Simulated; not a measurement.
# Collinear magnetic orders of K2NiO2, part 2 of 2

Does K2NiO2 prefer parallel or opposed moments?

Plane-wave spin-polarised DFT; first run at LDA with U = 4.8 eV on Ni d; each input names its own settings.

So far. Step 2 (Start 1: ferro +): The run ends ferromagnetic, with moments up to 1.27 μB. Step 3 (Start 2: antiferro q=(0,0,1/2) +−): The run ends antiferromagnetic, with moments up to 1.27 μB, 1.12 meV an atom below the first run in free energy.

In doubt: couplings from runs with rigid moments are approximate, which bears on exchange couplings and what follows from them.

### Step 4. Start 3: antiferro q=(0,1/2,0) +−

Level of this step: LDA with U = 4.8 eV on Ni d; plane-wave spin-polarised DFT, collinear, default PAW files, self-consistent single point.

The density is converged from the given moments; the state reached depends on that start.

To compare like with like, the orbital state of the lowest run so far is carried over.

This order needs a doubled cell of 10 atoms.

This run holds the same structure in another cell (b 7.001 → 14.003 Å, c 14.003 → 7.001 Å).

input.yaml

```yaml
crystal:
  lattice:
    - [-1.9764, 1.9764, 6.4192]
    - [3.9528, -3.9528, 12.8384]
    - [1.9764, 1.9764, -6.4192]
  atoms:
    - { symbol: K, position: [0.6574, 0.3287, 0.0] }
    - { symbol: K, position: [0.6574, 0.8287, 0.0] }
    - { symbol: K, position: [0.3426, 0.1713, 0.0] }
    - { symbol: K, position: [0.3426, 0.6713, 0.0] }
    - { symbol: Ni, position: [0.0, 0.0, 0.0], spin: 2.0 }
    - { symbol: Ni, position: [0.0, 0.5, 0.0], spin: -2.0 }
    - { symbol: O, position: [0.8686, 0.4343, 0.0] }
    - { symbol: O, position: [0.8686, 0.9343, 0.0] }
    - { symbol: O, position: [0.1314, 0.0657, 0.0] }
    - { symbol: O, position: [0.1314, 0.5657, 0.0] }
magnetization:
  spin_polarized: true
kpoints:
  mp_grid: { grid: [12, 6, 12] }
hamiltonian:
  xc: lda
  hubbard:
    occupation_matrices:
      a2_more:
        matrix:
          - [0.8956, 0.0, 0.0, 0.0, 0.0]
          - [0.0, 0.9974, 0.0, 0.0, 0.0]
          - [0.0, 0.0, 0.9974, 0.0, 0.0]
          - [0.0, 0.0, 0.0, 0.9972, 0.0]
          - [0.0, 0.0, 0.0, 0.0, 0.9965]
      a2_less:
        matrix:
          - [0.853, 0.0, 0.0, 0.0, 0.0]
          - [0.0, 0.3728, 0.0, 0.0, 0.0]
          - [0.0, 0.0, 0.3728, 0.0, 0.0]
          - [0.0, 0.0, 0.0, 0.9937, 0.0]
          - [0.0, 0.0, 0.0, 0.0, 0.9929]
    sites:
      - { site: 4, l: d, u_eff: 4.8, starting_ns: [{ spin: up, occupation_matrix: a2_more }, { spin: down, occupation_matrix: a2_less }] }
      - { site: 5, l: d, u_eff: 4.8, starting_ns: [{ spin: up, occupation_matrix: a2_less }, { spin: down, occupation_matrix: a2_more }] }
    projectors: ortho-atomic
scf:
  occupations: { method: fermi_dirac, width: 0.05 }
  lower_state_search: "off"
checkpoint:
  write: ground.run
  compress: false
  write_wavefunctions: false
  write_every: 100000
```

Command:

```bash
> dft run input.yaml --threads 4 --pin off --max-ram 8192MiB --backend cpu --events-out ev --progress --plain --runs-dir out
```

Numbers of over 12 decimals in the logs are rounded to 6 here.

Log:

```text
[...]
Crystal: 10 atoms, lattice volume = 200.595 Å³
Basis set: ecut = 420 eV, 3933 PW (Γ), FFT grids on a1+a3, a2+2a3, a3
Bands: 60, of which v1, the nominal top of the filled ones, is band 48 counted from 1 (47 counted from 0)
Symmetry: 4 space group operations
[...]
k-points: 242 of 864
[...]
Starting moments: Σ|m| = 4 μB on 2 of 10 sites
[...]
Free energy (F): -19750.208105 eV
[...]
Internal energy: -19750.208105 eV  (E = F + TS)
E sigma→0 (E₀):  -19750.208105 eV
Fermi energy:    4.674219 eV
[...]
--- Specified on-site occupations, and those of the state reported ---
  electrons in the specified blocks: 16.9386 specified, 16.9394 found
[...]
Occupation matrices written to <dir>
[key lines of the parts left out:]
SCF converged after 13 iterations
Magnetization: 0.0000 μB (48.0000 up, 48.0000 down)
```

The job ended after 51 s (4 threads of Arm Neoverse V2, shared host; peak memory 3.7 GiB).

Site moment by atom:

```
atom  site moment (μB)
  K1              0.00
  K2              0.00
  K3              0.00
  K4              0.00
 Ni5              1.27
 Ni6             -1.27
  O7             -0.26
  O8              0.26
  O9              0.26
 O10             -0.26
```

The run ends antiferromagnetic, with moments up to 1.27 μB, 1.04 meV an atom below the first run in free energy.

### Step 5. Run 4 (ferro +)

A self-consistent run from these starting moments shows which magnetic state they lead to.

The same order again, its shells started from the orbital state of the lowest run.

input.yaml

```yaml
crystal:
  lattice:
    - [-1.9764, 1.9764, 6.4192]
    - [1.9764, -1.9764, 6.4192]
    - [1.9764, 1.9764, -6.4192]
  atoms:
    - { symbol: K, position: [0.6574, 0.6574, 0.0] }
    - { symbol: K, position: [0.3426, 0.3426, 0.0] }
    - { symbol: Ni, position: [0.0, 0.0, 0.0], spin: 2.0 }
    - { symbol: O, position: [0.8686, 0.8686, 0.0] }
    - { symbol: O, position: [0.1314, 0.1314, 0.0] }
magnetization:
  spin_polarized: true
kpoints:
  mp_grid: { grid: [12, 12, 12] }
hamiltonian:
  xc: lda
  hubbard:
    occupation_matrices:
      a2_more:
        matrix:
          - [0.8956, 0.0, 0.0, 0.0, 0.0]
          - [0.0, 0.9974, 0.0, 0.0, 0.0]
          - [0.0, 0.0, 0.9974, 0.0, 0.0]
          - [0.0, 0.0, 0.0, 0.9972, 0.0]
          - [0.0, 0.0, 0.0, 0.0, 0.9965]
      a2_less:
        matrix:
          - [0.853, 0.0, 0.0, 0.0, 0.0]
          - [0.0, 0.3728, 0.0, 0.0, 0.0]
          - [0.0, 0.0, 0.3728, 0.0, 0.0]
          - [0.0, 0.0, 0.0, 0.9937, 0.0]
          - [0.0, 0.0, 0.0, 0.0, 0.9929]
    sites:
      - { site: 2, l: d, u_eff: 4.8, starting_ns: [{ spin: up, occupation_matrix: a2_more }, { spin: down, occupation_matrix: a2_less }] }
    projectors: ortho-atomic
scf:
  occupations: { method: fermi_dirac, width: 0.05 }
  lower_state_search: "off"
checkpoint:
  write: ground.run
  compress: false
  write_wavefunctions: false
  write_every: 100000
```

Log:

```text
[...]
Crystal: 5 atoms, lattice volume = 100.298 Å³
Basis set: ecut = 420 eV, 1977 PW (Γ), FFT grids on a1+a3, a2+a3, a3
Bands: 30, of which v1, the nominal top of the filled ones, is band 24 counted from 1 (23 counted from 0)
Symmetry: 16 space group operations
[...]
k-points: 163 of 1728
[...]
Starting moments: Σ|m| = 2 μB on 1 of 5 sites
[...]
Free energy (F): -9875.098867 eV
[...]
Internal energy: -9875.098867 eV  (E = F + TS)
E sigma→0 (E₀):  -9875.098867 eV
Fermi energy:    4.721075 eV
[...]
--- Specified on-site occupations, and those of the state reported ---
  electrons in the specified blocks: 8.4693 specified, 8.4687 found
[...]
Occupation matrices written to <dir>
[key lines of the parts left out:]
SCF converged after 13 iterations
Magnetization: 2.0000 μB (25.0000 up, 23.0000 down)
```

The job ended after 16 s (4 threads; peak memory 0.98 GiB).

The run ends ferromagnetic, with moments up to 1.27 μB.

It ends on the same state as the earlier run of this order.

### Step 6. Ranking

Lowest of the starts tried; no proof of the ground state. Ranking, by row:

```
             typed order        final state  order kept  energy over the lowest (meV an atom)  energy (meV a magnetic atom)  largest moment (μB)  net moment (μB a cell)  atoms
antiferro q=(0,0,1/2) +-  antiferromagnetic         yes                                     0                             0                1.273                       0     10
antiferro q=(0,1/2,0) +-  antiferromagnetic         yes                                 0.087                         0.436                 1.27                       0     10
                 ferro +      ferromagnetic         yes                                 1.124                         5.622                1.269                       2      5
```

### Step 7. Do the couplings give these energies?

Couplings from a run on the lowest state (rigid moments), the nearest shells, then any above a tenth of the largest J:

```
 pair  distance (Å)  mean J (meV)  range within the shell (meV)
Ni–Ni          3.95        -0.437                             0
Ni–Ni          5.59        -0.269                             0
Ni–Ni          7.00      -0.00961                             0
Ni–Ni          7.91      -0.00176                             0
Ni–Ni          8.84       -2.4e-4                             0
Ni–Ni          8.96        5.3e-4                             0
Ni–Ni         10.56       -1.0e-5                             0
Ni–Ni         11.18        5.0e-6                             0
```

With E = −Σ J e·e over ordered pairs, summed pair by pair out to 11.86 Å, the orders cost (meV a magnetic atom):

```
             typed order  self-consistent  from the couplings
antiferro q=(0,0,1/2) +-              0.0                 0.0
antiferro q=(0,1/2,0) +-              0.4                -0.4
                 ferro +              5.6                 3.6
```

### Step 8. Outcome

| Quantity | Value |
| --- | --- |
| lowest state found | antiferromagnetic (typed antiferro q=(0,0,1/2) +−) |
| largest site moment in that state | 1.27 μB |
| net moment a cell in that state | 0 μB |
| next state | antiferromagnetic, 0.436 meV a magnetic atom higher |

Of the runs that finished, the antiferromagnetic state from the start «antiferro q=(0,0,1/2) +−» lies lowest, with moments up to 1.27 μB, 0.44 meV a magnetic atom below the next, another antiferromagnetic state. The two lowest states lie so close that the mesh, the functional or spin–orbit coupling could swap them. The moments on Ni change by no more than 1 % between the orders, so they keep their size. A coupling run on the lowest state with moments reads a negative rotation (-0.80 meV a cell at q = (0.00, -0.50, 0.00) of its cell, a point of a coarse mesh), so another order, collinear or not, may lie lower; for orders in the ranking the self-consistent energies outweigh this reading. The couplings rank the orders otherwise than the self-consistent runs; why was not tested.

**Limits.** Only 3 distinct end states were reached, which is no proof of the ground state: further patterns and wavevectors are not in the ranking. The cell is a database entry; whether it is the phase that this substance takes at low temperature was not checked, so the results belong to this structure alone. The program's own search for lower states was off in the run that this rests on.

[Logs and program files are shortened in this print: banners, set-up blocks, solver, clock and traceback lines can be left out without a mark of their own.]

[Logs are printed without paths, hosts, clocks, repeated set-up lines and the standing remarks that a program may print on its own settings, such as how far it seeks lower states.]

[Hosts, paths, dates, database ids (printed as entryN), source tags and the programs' standing remarks are cut or masked in the printed files.]

[Where a cell is said to come from a database of computed structures, the database is the Materials Project.]
